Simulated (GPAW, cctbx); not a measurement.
# CdGeAs2: deformation density and structure factors from DFT

Question: by how much does bonding change the X-ray structure factors of CdGeAs2, how firmly does DFT give the change, and what does a routine refinement make of it?

**Measured cell.** a = 5.9452 Å, c = 11.2153 Å, by high-resolution XRD, Rietveld refinement (“Homogeneous limit of Cd(1-x)Mn(x)GeAs(2) alloy: electrical and magnetic properties”, 2014, arxiv:1401.4037).

The structure was built from the chalcopyrite structure type, with a starting volume within about 10 % of a database entry's, and then relaxed; it need not be the stable form. All numbers below are calculated, apart from the measured values cited.

## Step 1: Find the equilibrium geometry

The density hangs on the geometry, so cell and atoms are relaxed first, with the symmetry held. The cutoff is set higher than for the density because stress converges slowly with plane waves.

Settings: GPAW 26.7.0, PBE, 570 eV, 3×3×3 k-points, Fermi–Dirac width 0.05 eV, BFGS to 0.03 eV/Å.

```text
cell
1.0
     5.680320426    0.000000000    0.000000000
     0.000000000    5.680320426    0.000000000
    -2.840160213   -2.840160213    5.595115620
As Cd Ge
4 2 2
Direct
0.625000000 0.130000000 0.750000000
0.125000000 0.620000000 0.750000000
0.380000000 0.375000000 0.250000000
0.870000000 0.875000000 0.250000000
0.000000000 0.000000000 0.000000000
0.250000000 0.750000000 0.500000000
0.500000000 0.500000000 0.000000000
0.750000000 0.250000000 0.500000000
```

```console
$ OMP_NUM_THREADS=1 mpirun -n 4 gpaw python run.py > gpaw.log
```

```text
BFGS:    0      -29.064532        1.699021
BFGS:    1      -29.277308        1.575544
BFGS:    2      -29.982287        0.961551
BFGS:    3      -30.088046        0.733076
...
BFGS:   13      -30.318348        0.087939
BFGS:   14      -30.321527        0.044241
BFGS:   15      -30.322434        0.014840
cell  6.0609 6.0609 7.1461  115.09 115.09 90.00
volume 210.062 A^3, largest force 0.002 eV/A, largest stress 0.09 GPa
```

The cell moved far, while the k-mesh and basis were chosen for the start, so the final shape may be somewhat biased.

After 15 steps the volume has changed by +16.4 % and the energy by -1.258 eV; the largest stress left is 0.09 GPa. It took 4.4 min on 4 cores of Arm Neoverse N1 (shared host), peak memory 1.2 GiB.

Relaxed structure: I-42d (no. 122), a = 6.0609 Å, b = 6.0609 Å, c = 11.4368 Å, α = 90.00°, β = 90.00°, γ = 90.00°.

```
atom  mult.       x    y    z
 Cd1      4       0  1/2  1/4
 As1      8  0.7239  1/4  1/8
 Ge1      4     1/2    0  1/4
```

The relaxed a is +1.9 % from the measured value and c +2.0 %; the calculation has no thermal expansion or zero-point motion.

## Step 2: Density and charge transfer

X-rays see the whole electron density, so the PAW density is rebuilt with its core regions. Subtracting spherical free atoms from the same code cancels the cores and leaves the deformation density Δρ, the part due to bonding.

Settings: PBE, 450 eV, 4×4×4 k-points, Fermi–Dirac width 0.05 eV; primitive cell of 8 atoms.

```console
$ OMP_NUM_THREADS=1 mpirun -n 4 gpaw python run.py > gpaw.log
```

```text
|iter:   1|       0s |  -30.996356 | -0.53 |       |
|iter:   2|       3s |  -30.856121 | -2.46 | -1.10 |
|iter:   3|       7s |  -30.341922 | -1.50 | -1.13 |
...
|iter:   7|      21s |  -30.302269c| -5.85 | -3.03 |
|iter:   8|      25s |  -30.302275c| -6.96 | -3.61 |
|iter:   9|      29s |  -30.302276c| -8.16c| -4.31c|
```

```text
gpts.py:43: UserWarning: Initial realspace grid (30,30,35) inconsistent with symmetries.
gpts.py:70: UserWarning: Using symmetrized grid: (35,35,35).
gpts.py:43: UserWarning: Initial realspace grid (30,30,35) inconsistent with symmetries.
gpts.py:70: UserWarning: Using symmetrized grid: (35,35,35).
gpts.py:43: UserWarning: Initial realspace grid (30,30,35) inconsistent with symmetries.
gpts.py:70: UserWarning: Using symmetrized grid: (35,35,35).
gpts.py:43: UserWarning: Initial realspace grid (30,30,35) inconsistent with symmetries.
gpts.py:70: UserWarning: Using symmetrized grid: (35,35,35).
grid (70, 70, 70)  electrons 292.000  moved by bonding 1.771 e
deformation density beyond 0.5 A of the nuclei: max 0.129, min -0.068 e/A^3
atom        x       y       z   Voronoi charge  moment
Cd1    0.2500  0.7500  0.5000      0.249       0.00
Cd2    0.0000  0.0000  0.0000      0.250       0.00
As3    0.8489  0.3750  0.2500     -0.169       0.00
As4    0.4011  0.8750  0.2500     -0.169       0.00
As5    0.1250  0.1511  0.7500     -0.169       0.00
As6    0.6250  0.5989  0.7500     -0.169       0.00
Ge7    0.7500  0.2500  0.5000      0.088       0.00
Ge8    0.5000  0.5000  0.0000      0.088       0.00
mean inner potential of superposed free atoms 14.115 V
total magnetic moment 0.000 muB
```

Deformation density in a plane through the shortest contact of the As atom at the origin, in 0.01 e/Å³ (clipped at ±99); x from -1.6 to 4.1 Å, y from 2.4 down to -2.4 Å:

```text
 -4   .   .  -4  -5  -3  -2  -1  -1  -1  -1  -1  -1  -1  -1  -1
 -3   .   .  -4  -3  -2  -1  -1  -1  -1  -1  -1  -1  -1  -1  -1
 -2  -4  -1   4   4   1   0  -1  -1  -2  -2  -1  -1  -1  -1  -1
 -1   1   8  13   9   3   0   0  -1  -2  -3  -2  -1   0  -1  -1
 -1   1   6   7   2  -3  -1   3   2  -2  -5  -5  -2  -1  -1  -1
 -1  -2  -2  -4   .  -5  -1   8   8  -1  -3   .  -5  -4  -2  -1
 -2  -3  -4  -2   .   .  -1  11  10  -1   .   .  -2  -6  -3  -2
 -1  -1   0   0   .  -3  -2   6   6  -2  -4   .  -4  -3  -2  -1
  0   0   2   3   0  -4  -3   1   1  -1  -1   2   6   4   1   0
  0   0   1   2   0  -2  -2  -1  -1   0   4  10  12   7   2   1
 -1   0   0   0   0  -1  -1  -1  -1   0   3   6   5   0   0   3
 -1  -1  -1   0  -1  -1  -1  -1  -1   0   0  -1  -4   .  -2   6
 -1  -1  -1  -1  -1  -1  -1  -1  -1   0  -1  -2   .   .   .   7
```

Atoms in or within 0.15 Å of the plane: As (0.0, 0.0), As (3.3, -2.3), Ge (2.5, 0.0), Ge (-1.0, 2.3) Å. Dots mark points within about 0.45 Å of a nucleus; large values next to them are atomic features.

As gains most (-0.17 e) and Cd loses most (+0.25 e), as electronegativity suggests. Such charges fall far short of formal ones, since overlapping free atoms already put density on their neighbours. Along the shortest contact from the As atom at the map's origin, As–Ge at 2.49 Å, Δρ is +0.13 e/Å³ at the midpoint: a bond charge, the mark of covalency. At the midpoints of other shortest contacts it is +0.07 (Cd–As, 2.67 Å) e/Å³. Point values carry grid noise of about 0.01 e/Å³. The run needed 9 iterations, 45 s.

## Step 3: Structure factors

The Fourier components of Δρ, added to those of the free atoms, give the static X-ray structure factors; the Mott–Bethe relation turns them into the Fourier components V of the potential that fast electrons feel.

```text
static structure factors of the conventional cell: F in electrons, V (Mott-Bethe) in volts
   h  k  l      d  |F| table  |F| free   |F| DFT   change   |V| free  |V| DFT  change %
   1  0  1  5.3554    23.274    23.401    23.097   -0.304     0.087    0.182    109.0
   1  1  2  3.4295   358.569   358.761   359.478    0.717     6.913    6.817     -1.4
   1  0  3  3.2270    58.913    58.844    58.864    0.020     0.907    0.905     -0.3
   2  0  0  3.0305    56.354    56.221    55.310   -0.911     0.684    0.776     13.3
   0  0  4  2.8592    49.853    49.656    49.034   -0.623     0.566    0.621      9.8
   2  0  2  2.6777     5.717     5.722     5.640   -0.081     0.104    0.110      6.1
   2  1  1  2.6375    65.621    65.533    65.363   -0.170     1.043    1.054      1.1
   2  1  3  2.2091    37.986    37.942    37.600   -0.343     0.578    0.596      3.1
   2  2  0  2.1429   434.509   434.060   433.422   -0.639     6.805    6.837      0.5
   1  0  5  2.1400    51.916    51.850    51.575   -0.275     0.748    0.762      1.8
   2  0  4  2.0797   435.265   434.732   434.156   -0.576     6.711    6.738      0.4
   3  0  1  1.9895    80.473    80.412    80.252   -0.160     1.177    1.184      0.6
   3  1  0  1.9166    10.129    10.115    10.031   -0.084     0.152    0.156      2.2
   3  1  2  1.8173   289.729   289.136   288.280   -0.856     4.137    4.168      0.7
```

The largest X-ray change is -0.91 e on 200, 1.6 % of |F|. For electrons V goes as (Z − F)/g², so a change of F counts against Z − F, which is small at low angle and wherever the atoms' terms cancel: |V| of 200 moves by +13.3 % (0.68 to 0.78 V) against -1.6 % in |F|. The last three rows still change by up to 0.86 e; the table stops while the angles are still low. The tabulated Hartree–Fock atoms differ from the free DFT atoms by up to 0.59 e, so the choice of reference atom matters too.

## Step 4: The functional ladder

The same geometry is run with other functionals, to see whether the bonding signal is larger than the spread between approximations. Free atoms are LDA for LDA and PBE otherwise; meta-GGAs and hybrids keep PBE cores. Any other changed setting is in the row's label.

| run | ΔF 200 (e) | ΔF 112 (e) | ΔF 220 (e) | q(As) (e) | moved (e) | time |
| --- | --- | --- | --- | --- | --- | --- |
| PBE | -0.911 | +0.717 | -0.639 | -0.169 | 1.771 | 45 s |
| LDA | -0.857 | +0.600 | -0.633 | -0.154 | 1.659 | 38 s |
| RPBE | -0.924 | +0.779 | -0.650 | -0.179 | 1.882 | 47 s |
| r2SCAN | -0.980 | +0.782 | -0.583 | -0.198 | 1.934 | 2.2 min |
| PBE 300 eV | -0.926 | +0.704 | -0.654 | -0.168 | 1.802 | 27 s |
| PBE 650 eV | -0.909 | +0.719 | -0.631 | -0.169 | 1.772 | 91 s |
| PBE 2×2×2 | -0.920 | +0.758 | -0.697 | -0.168 | 1.784 | 23 s |
| PBE 1×1×1 (unsound) | -0.763 | +0.772 | -1.095 | -0.140 | 1.647 | 12 s |

At the base's settings ΔF(200) spans -0.980 to -0.857 e, a spread of 14 % of the PBE value; over the three listed reflections the spread is at most 25 %, so the sign holds and the size hangs on the functional. The run marked unsound (k-mesh far too coarse) misses ΔF(200) by 0.148 e. Times are from shared hosts.

## Step 5: What a spherical-atom refinement makes of it

Routine crystallography fits spherical atoms. To see the bias, intensities are simulated from tabulated atoms plus the DFT change ΔF, so that bonding alone can misfit (13238 reflections of the full sphere, merged to the counts below, to 0.4 Å, 1.5 % proportional noise plus counting noise, assumed isotropic U as listed, Δρ smeared by the mean U) and refined with cctbx over different ranges.

| range | data | R1 | GooF | U Cd1 (true 0.0028) | U As1 (true 0.0033) | U Ge1 (true 0.0033) | largest shift (Å) | Δρ max, min (e/Å³) |
| --- | --- | --- | --- | --- | --- | --- | --- | --- |
| all data | 1719 | 0.0061 | 0.94 | 0.0028 | 0.0033 | 0.0033 | 0.0001 | 0.33, -0.27 |
| low resolution, d > 0.84 | 195 | 0.0045 | 1.00 | 0.0027 | 0.0032 | 0.0031 | 0.0001 | 0.13, -0.13 |
| high order, d < 0.75 | 1452 | 0.0066 | 0.92 | 0.0028 | 0.0033 | 0.0033 | 0.0001 | 0.25, -0.26 |
| occupancies free, d > 0.7 | 321 | 0.0047 | 1.01 | 0.0028 | 0.0032 | 0.0033 | 0.0001 | 0.17, -0.18 |

With all data GooF is 0.94, so at this noise the bonding hardly shows; the top residual peak lies 0.82 Å from As and 2.25 Å from Cd. No U is off by more than 3 s.u. at low resolution. With Cd1 held at 1 and the scale free, the other occupancies refine to As1 1.000(0.001) and Ge1 1.001(0.001), within three s.u. of full.

## Step 6: Answer

Bonding moves 1.77 e in the primitive cell of CdGeAs2 and changes the structure factors of the conventional cell in the table above by at most 0.91 e (200, 1.6 %). The shortest bond, As–Ge, has Δρ = +0.13 e/Å³ at its midpoint, a covalent bond charge. At the base's settings ΔF(200) spans -0.980 to -0.857 e, a spread of 14 % of the PBE value; over the three listed reflections the spread is at most 25 %, so the sign holds and the size hangs on the functional. With all data GooF is 0.94, so at this noise the bonding hardly shows. Limits: static density, frozen cores, no spin–orbit coupling.

[Outputs are excerpts: Python notices, other lines and further rows are left out; steps that failed or that the build refused (PBEsol, TPSS) are not shown.]

[Logs are printed without paths, hosts, clocks, repeated set-up lines and the standing remarks that a program may print on its own settings, such as how far it seeks lower states.]
